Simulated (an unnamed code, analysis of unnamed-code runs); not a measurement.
# The hydrogen interstitial H_i (bond centre, by O) in Na2WO4 (Fd-3m) at charge +1, part 2 of 2

How does the lattice of Na2WO4 (Fd-3m) respond to H_i (bond centre, by O) at charge +1, and which states lie at the filling edge? The model is a cell of 56 host atoms with 1 H put in.

unnamed code; plane-wave PAW DFT, PBEsol; relaxation and single points of a defect supercell at fixed charge in a uniform background.

So far: The starting structure; Relaxation, PBEsol.

**3. Single point**

Level of this step: plane-wave PAW DFT, PBEsol; single point of a charged defect supercell on the structure relaxed with PBEsol; PAW set soft_1 (unnamed code).

This run also reports how far each state near the gap is spread.

File qp1.point/input.yaml:

```yaml
crystal:
  checkpoint: "../qp1.relax_smeared.run"
  host: checkpoint
total_charge: 1
basis:
  ecutwfc: 420
  xc_grid: 2
hamiltonian:
  xc: pbesol
  pseudopotentials: { kind: paw, paw: { folder: soft_1 }, xc_functional: pbe }
kpoints:
  mp_grid: { grid: [1, 1, 1] }
scf:
  occupations: { method: fermi_dirac, width: 0.01 }
  max_iter: 60
output:
  forces: true
  eigenvalues: true
  charged_corrections:
    epsilon: 2.86
    static_epsilon: 6.1
    defect_position: [0.442943, 0.442943, 0.442943]
  eigenstates: { localisation: true }
  populations: true
  band_densities: [{ bands: [v1, v1] }, { bands: [c1, c1] }]
  write_density: true
  write_potential: true
  volumetric_format: npy
  elf: true
checkpoint:
  read: "../qp1.relax_smeared.run"
  write: "../qp1.point.run"
  compress: false
  write_wavefunctions: false
  write_every: 100000
```

Run with:

```sh
dft run input.yaml --threads 4 --pin off --max-ram 7536MiB --backend cpu --events-out ev --progress --plain --runs-dir out
```

Numbers of over 12 decimals in the logs are rounded to 6 here.

Output:

```text
[...]
crystal.checkpoint: the structure is that of <dir>, a `relax` run, at its step 17: its result, under pbesol at a charge of 1 e; 57 atoms read, 0 with a starting moment; crystal.structure_sha256 for this input is
[...]
Crystal: 57 atoms, lattice volume = 755.765 Å³
Basis set: ecut = 420 eV, 14771 PW (Γ), exchange–correlation on 128×128×128 points (8 copies of the dense FFT grid, shifted against one another)
Bands: 281, of which v1, the nominal top of the filled ones, is band 224 counted from 1 (223 counted from 0)
Symmetry: 1 space group operations
[...]
k-points: 1
[...]
SCF iter   1: F=—  HF=-123683.568945 eV  |F-HF|=—  |Δ(HF+E_count)|=         —  Δρ=5.30e-6  dr2=9.98e-8  ethr=7.04e-11  ⟨swp⟩=3.0  Hψ=442  notcnv=0
[...]
SCF iter   2: F=-123683.568945 eV  HF=-123683.568945 eV  |F-HF|=4.26e-8  |Δ(HF+E_count)|=   9.73e-8  Δρ=2.74e-6  dr2=3.09e-8  ethr=2.23e-11  ⟨swp⟩=8.0  Hψ=1484  notcnv=0
SCF 1 converged in 2 iterations: F = -123683.568945 eV  dr2 = 3.09e-8
[...]
SCF converged after 2 iterations
Free energy (F): -123683.568945 eV
[...]
Internal energy: -123683.568945 eV  (E = F + TS)
E sigma→0 (E₀):  -123683.568945 eV
Fermi energy:    6.487190 eV
[...]
--- Forces (eV/Å), atoms counted from 1 ---
  atom   1  Na    -0.00169196    -0.00073129    -0.00047956
  atom   2  Na     0.00038385    -0.00016436    -0.00018377
  [... 2 atoms left out ...]
  atom   5  Na     0.00021353     0.00044069    -0.00067747
  [... 18 atoms left out ...]
  atom  24  W      0.00280147     0.00385979     0.00358190
  [... 6 atoms left out ...]
  atom  31  O      0.00159283    -0.00191113    -0.00541697
  [... 2 atoms left out ...]
  atom  34  O      0.00142358    -0.00166811     0.00019775
  [... 7 atoms left out ...]
  atom  42  O     -0.00196861     0.00176207     0.00160587
  [... 4 atoms left out ...]
  atom  47  O     -0.00030227    -0.00057518    -0.00040894
  [... 4 atoms left out ...]
  atom  52  O     -0.00014017    -0.00110681     0.00131333
  atom  53  O     -0.00774980    -0.00526110     0.00426301
  [... 3 atoms left out ...]
  atom  57  H      0.00927473     0.00349098    -0.00452162
  max |Σ_I F_I| component: 7.11e-5 eV/Å
--- Charged-cell corrections in eV (Makov–Payne, q = +1.000 e, ε = 2.860 of the electrons, 6.100 with the ions) ---
[...]
E_corr1          = +0.784149  (monopole, q²α_M/2εL)
  F Makov-Payne    = n/a  (the rows are of the electrons' constant alone; dft place-levels tells what screens the charge)
[...]
--- Band table (eV) ---
[...]
--- Löwdin populations: 57 sites ---
  site symbol       q [e]
     0     Na      8.2628
     1     Na      8.2658
  [... 2 atoms left out ...]
     4     Na      8.2640
  [... 18 atoms left out ...]
    23      W     12.2288
  [... 6 atoms left out ...]
    30      O      6.7301
  [... 2 atoms left out ...]
    33      O      6.7315
  [... 7 atoms left out ...]
    41      O      6.6513
  [... 4 atoms left out ...]
    46      O      6.6517
  [... 4 atoms left out ...]
    51      O      6.6393
    52      O      6.6896
  [... 3 atoms left out ...]
    56      H      0.6653
  spilling = 0.004656 (of n_electrons = 448.000000)
--- Band densities, each state counted as filled ---
  window                                       electrons  max residual (eV)  cut levels
  bands: [v1, v1]                               2.000000             1.8e-9           0
  bands: [c1, c1]                               2.000000             4.0e-5           0
```

Elapsed: 3.9 s, on 4 threads of Arm Neoverse V2, shared host; peak memory 0.89 GiB; 13 s of CPU time.

From eigenstates.tsv, first k-point; energies on the run's zero. The participation number counts the atoms that a state is spread over, of 57; bands count from 0.

```tsv
spin	band	energy (eV)	occupation	participation	largest share on	share
both	218	4.264	2.00	18.8	O33	0.12
both	219	4.280	2.00	20.7	O40	0.10
both	220	4.307	2.00	14.3	O30	0.12
both	221	4.350	2.00	19.4	O36	0.10
both	222	4.354	2.00	16.2	O28	0.11
both	223	4.360	2.00	18.7	O36	0.08
both	224	8.608	0.00	3.9	W24	0.47
both	225	8.957	0.00	3.3	W24	0.51
both	226	9.209	0.00	29.2	W19	0.11
both	227	9.382	0.00	5.5	W19	0.39
both	228	9.444	0.00	4.4	W19	0.44
```

Under PBEsol at the zone centre alone, the highest filled state is spread over 19 of 57 atoms, and the lowest empty one, 4.25 eV above it, is spread over 4 of 57 atoms.

Löwdin populations of the atoms near the centre, and their excess over far atoms of the same element, which can also hold differences between inequivalent host sites (the log counts sites from 0):

```tsv
atom	distance from the centre (Å)	electrons	excess
O53	0.91	6.690	-0.036
W24	1.02	12.229	-0.030
H57	1.65	0.665	-
O42	2.24	6.651	-0.074
O47	2.32	6.652	-0.074
O52	2.34	6.639	-0.086
O31	3.04	6.730	0.005
Na1	3.07	8.263	-0.003
```

Smooth density of the highest filled band in the ac plane at fractional y = 0.443, through the centre, with atoms of O within 0.45 Å of it.

Ten steps, logarithmic in the rise over the least value, from '_' (0.000 Å⁻³) to '@' (0.054 Å⁻³), each cell a mean:
```
____________________________________________________
__________________________________________::++**==..
________________--++++--..______________..++@@@@##==
______________::++%%##++::______________::++%%@@##==
______________::++####++::______________..==****++::
______________..--++++--..________________::----::..
______..----..__..::::..____________________....____
____..==**++==..__________________..________________
____::**%%##++::____________..__----::______________
____::++##**==::..______________--==::______________
____..--====--..________________..::..______________
________......______________________________________
____________________________________________________
____________________________________________________
____________________________________________....____
____________________....__________________::----..__
______________________..__________________..::::..__
__________________________________________......____
______..::..____________________....________________
..__--++++--::________________..::::..______________
....**@@%%++--________________..::..________________
..::##@@%%++--..____________________________________
....++****==::______________________________________
____..----..__________________________________....__
```
Columns run along a (9.1 Å), rows up along c (9.1 Å). Atoms in or near the plane, at fractional coordinates: O at (0.62, 0.62).

Smooth density of the lowest empty band in the ac plane at fractional y = 0.443, through the centre, with atoms of O within 0.45 Å of it.

Values in Å⁻³, 13 rows by 16 columns, each cell a mean:
```
0.00 0.00 0.00 0.00 0.00 0.00 0.00 0.00 0.00 0.00 0.00 0.00 0.00 0.00 0.00 0.00
0.00 0.00 0.00 0.00 0.00 0.00 0.00 0.00 0.00 0.00 0.00 0.00 0.00 0.00 0.00 0.00
0.00 0.00 0.00 0.00 0.00 0.00 0.00 0.00 0.00 0.00 0.00 0.00 0.00 0.00 0.00 0.00
0.00 0.00 0.00 0.00 0.00 0.00 0.00 0.00 0.00 0.00 0.00 0.00 0.00 0.00 0.00 0.00
0.00 0.00 0.00 0.00 0.00 0.01 0.01 0.01 0.02 0.00 0.02 0.01 0.00 0.00 0.00 0.00
0.00 0.00 0.00 0.00 0.01 0.03 0.09 0.06 0.08 0.01 0.01 0.00 0.00 0.00 0.00 0.00
0.00 0.00 0.00 0.00 0.01 0.05 0.21 0.23 0.04 0.02 0.01 0.00 0.00 0.00 0.00 0.00
0.00 0.00 0.00 0.00 0.00 0.01 0.02 0.02 0.12 0.04 0.00 0.00 0.00 0.00 0.00 0.00
0.00 0.00 0.00 0.00 0.00 0.00 0.01 0.00 0.01 0.01 0.00 0.00 0.00 0.00 0.00 0.00
0.00 0.00 0.00 0.00 0.00 0.00 0.00 0.01 0.01 0.00 0.00 0.00 0.00 0.00 0.00 0.00
0.00 0.00 0.00 0.00 0.00 0.00 0.00 0.00 0.00 0.00 0.00 0.00 0.00 0.00 0.00 0.00
0.00 0.00 0.00 0.00 0.00 0.00 0.00 0.00 0.00 0.00 0.00 0.00 0.00 0.00 0.00 0.00
0.00 0.00 0.00 0.00 0.00 0.00 0.00 0.00 0.00 0.00 0.00 0.00 0.00 0.00 0.00 0.00
```
Columns run along a (9.1 Å), rows up along c (9.1 Å). Atoms in or near the plane, at fractional coordinates: O at (0.62, 0.62).

ELF in the ac plane at fractional y = 0.443, through the centre, with atoms of O within 0.45 Å of it. It is the smooth field of the valence electrons, not physical close to the nuclei.

Values, 13 rows by 16 columns, each cell a mean:
```
0.54 0.20 0.09 0.04 0.15 0.39 0.44 0.22 0.02 0.18 0.23 0.04 0.29 0.67 0.56 0.44
0.15 0.09 0.07 0.06 0.44 0.78 0.81 0.51 0.04 0.39 0.46 0.10 0.37 0.78 0.78 0.55
0.07 0.04 0.05 0.07 0.33 0.66 0.67 0.35 0.02 0.07 0.10 0.02 0.15 0.46 0.52 0.33
0.08 0.37 0.49 0.31 0.10 0.15 0.13 0.05 0.19 0.48 0.50 0.24 0.02 0.06 0.10 0.03
0.22 0.73 0.80 0.63 0.16 0.04 0.07 0.10 0.44 0.76 0.79 0.60 0.06 0.32 0.47 0.14
0.16 0.60 0.69 0.49 0.09 0.05 0.10 0.39 0.44 0.53 0.71 0.49 0.05 0.13 0.22 0.05
0.02 0.07 0.10 0.06 0.02 0.10 0.19 0.48 0.64 0.35 0.21 0.10 0.07 0.22 0.22 0.08
0.03 0.27 0.30 0.05 0.08 0.53 0.71 0.55 0.28 0.11 0.06 0.05 0.37 0.73 0.74 0.39
0.03 0.26 0.29 0.05 0.12 0.67 0.80 0.70 0.30 0.06 0.04 0.07 0.40 0.72 0.73 0.38
0.06 0.13 0.10 0.04 0.03 0.19 0.34 0.31 0.20 0.34 0.40 0.18 0.13 0.27 0.23 0.07
0.44 0.71 0.68 0.31 0.03 0.10 0.06 0.03 0.39 0.76 0.77 0.45 0.07 0.04 0.05 0.09
0.42 0.72 0.78 0.40 0.11 0.45 0.32 0.03 0.32 0.69 0.67 0.31 0.04 0.07 0.10 0.21
0.56 0.38 0.46 0.19 0.04 0.18 0.12 0.01 0.05 0.15 0.13 0.04 0.06 0.18 0.22 0.63
```
Columns run along a (9.1 Å), rows up along c (9.1 Å). Atoms in or near the plane, at fractional coordinates: O at (0.62, 0.62).

From the caveats of place-levels on the PBEsol run of this state at the zone centre alone, each cut to its opening words:

- charge +1: it parts from the run at its places by a charge that spreads by about 2 Å along one vector (1.6 Å or more is wide), by the spins about the atoms, where the [...]
- charge +1: its only k-point is the zone centre, where a defect's energies can be off by tenths of an eV or more
- charge +1: its alignment with the host at atomic sites is doubtful: the mean over the far sites moves by +0.0843 eV from their farther parts to their nearer, more than [...]
- charge +1: its displacements don't fall off away from the defect: farther atoms stand 0.045 Å off the host's places

**4. What came out**

| Quantity | Value |
| --- | --- |
| charge | +1 |
| total moment | none, the run has no spin polarisation |
| energy gained in the first finished relaxation of this state as set up | 23.25 eV, from the start as set up |
| largest displacement from the places given at the start | 1.65 Å |
| neighbours of H57 | O 1.06, O 1.51, Na 2.17, W 2.37, W 2.56, O 2.69 Å |
| highest filled state at the first k-point | spread over 19 of 57 atoms |
| lowest empty state at the first k-point | 4.25 eV above it, spread over 4 of 57 atoms |

What this shows: At charge +1 the cell relaxes by 23.25 eV from its start (a figure that depends in part on that start) in its first finished relaxation; after the last one (PBEsol) atoms stand up to 1.65 Å from the places given at the start; at the first k-point the highest filled state is spread over 19 of 57 atoms and the lowest empty one lies 4.25 eV above it. place-levels (PBEsol) holds charge +1 at 0 μB, and puts (+1/0) at 4.07 eV above the valence top, with a gap of 4.98 eV. The energy fell by 23.249 eV from the randomly displaced start; against the sites as typed, H57 ends farthest off, by 1.65 Å, once the mean shift is taken out. H57 ends 1.65 Å from where it was put, so the defect's name tells the start alone. Against a neutral run at the same places, place-levels reads the difference in charge as wide (1.97 Å where it is widest against the cell, wide from 1.58 Å); the carrier so read can be that of either run. Limits: sampling at the zone centre alone can move energies of charged and open-shell states by tenths of an eV or more in cells of this size; PBEsol makes the gap too small and tends to spread out bound carriers; spin–orbit coupling, which can matter with heavy atoms, is left out.

[Logs are printed without paths, hosts, clocks, repeated set-up lines and the standing remarks that a program may print on its own settings, such as how far it seeks lower states.]

[Hosts, paths, dates, database ids (printed as entryN), source tags and the programs' standing remarks are cut or masked in the printed files.]

[A defect's name tells the site on which it was built; relaxed atoms can leave that site.]

[For some hosts the program warned that the k-mesh of the response run may be too coarse for force constants and the static dielectric constant; such warnings are not shown here.]
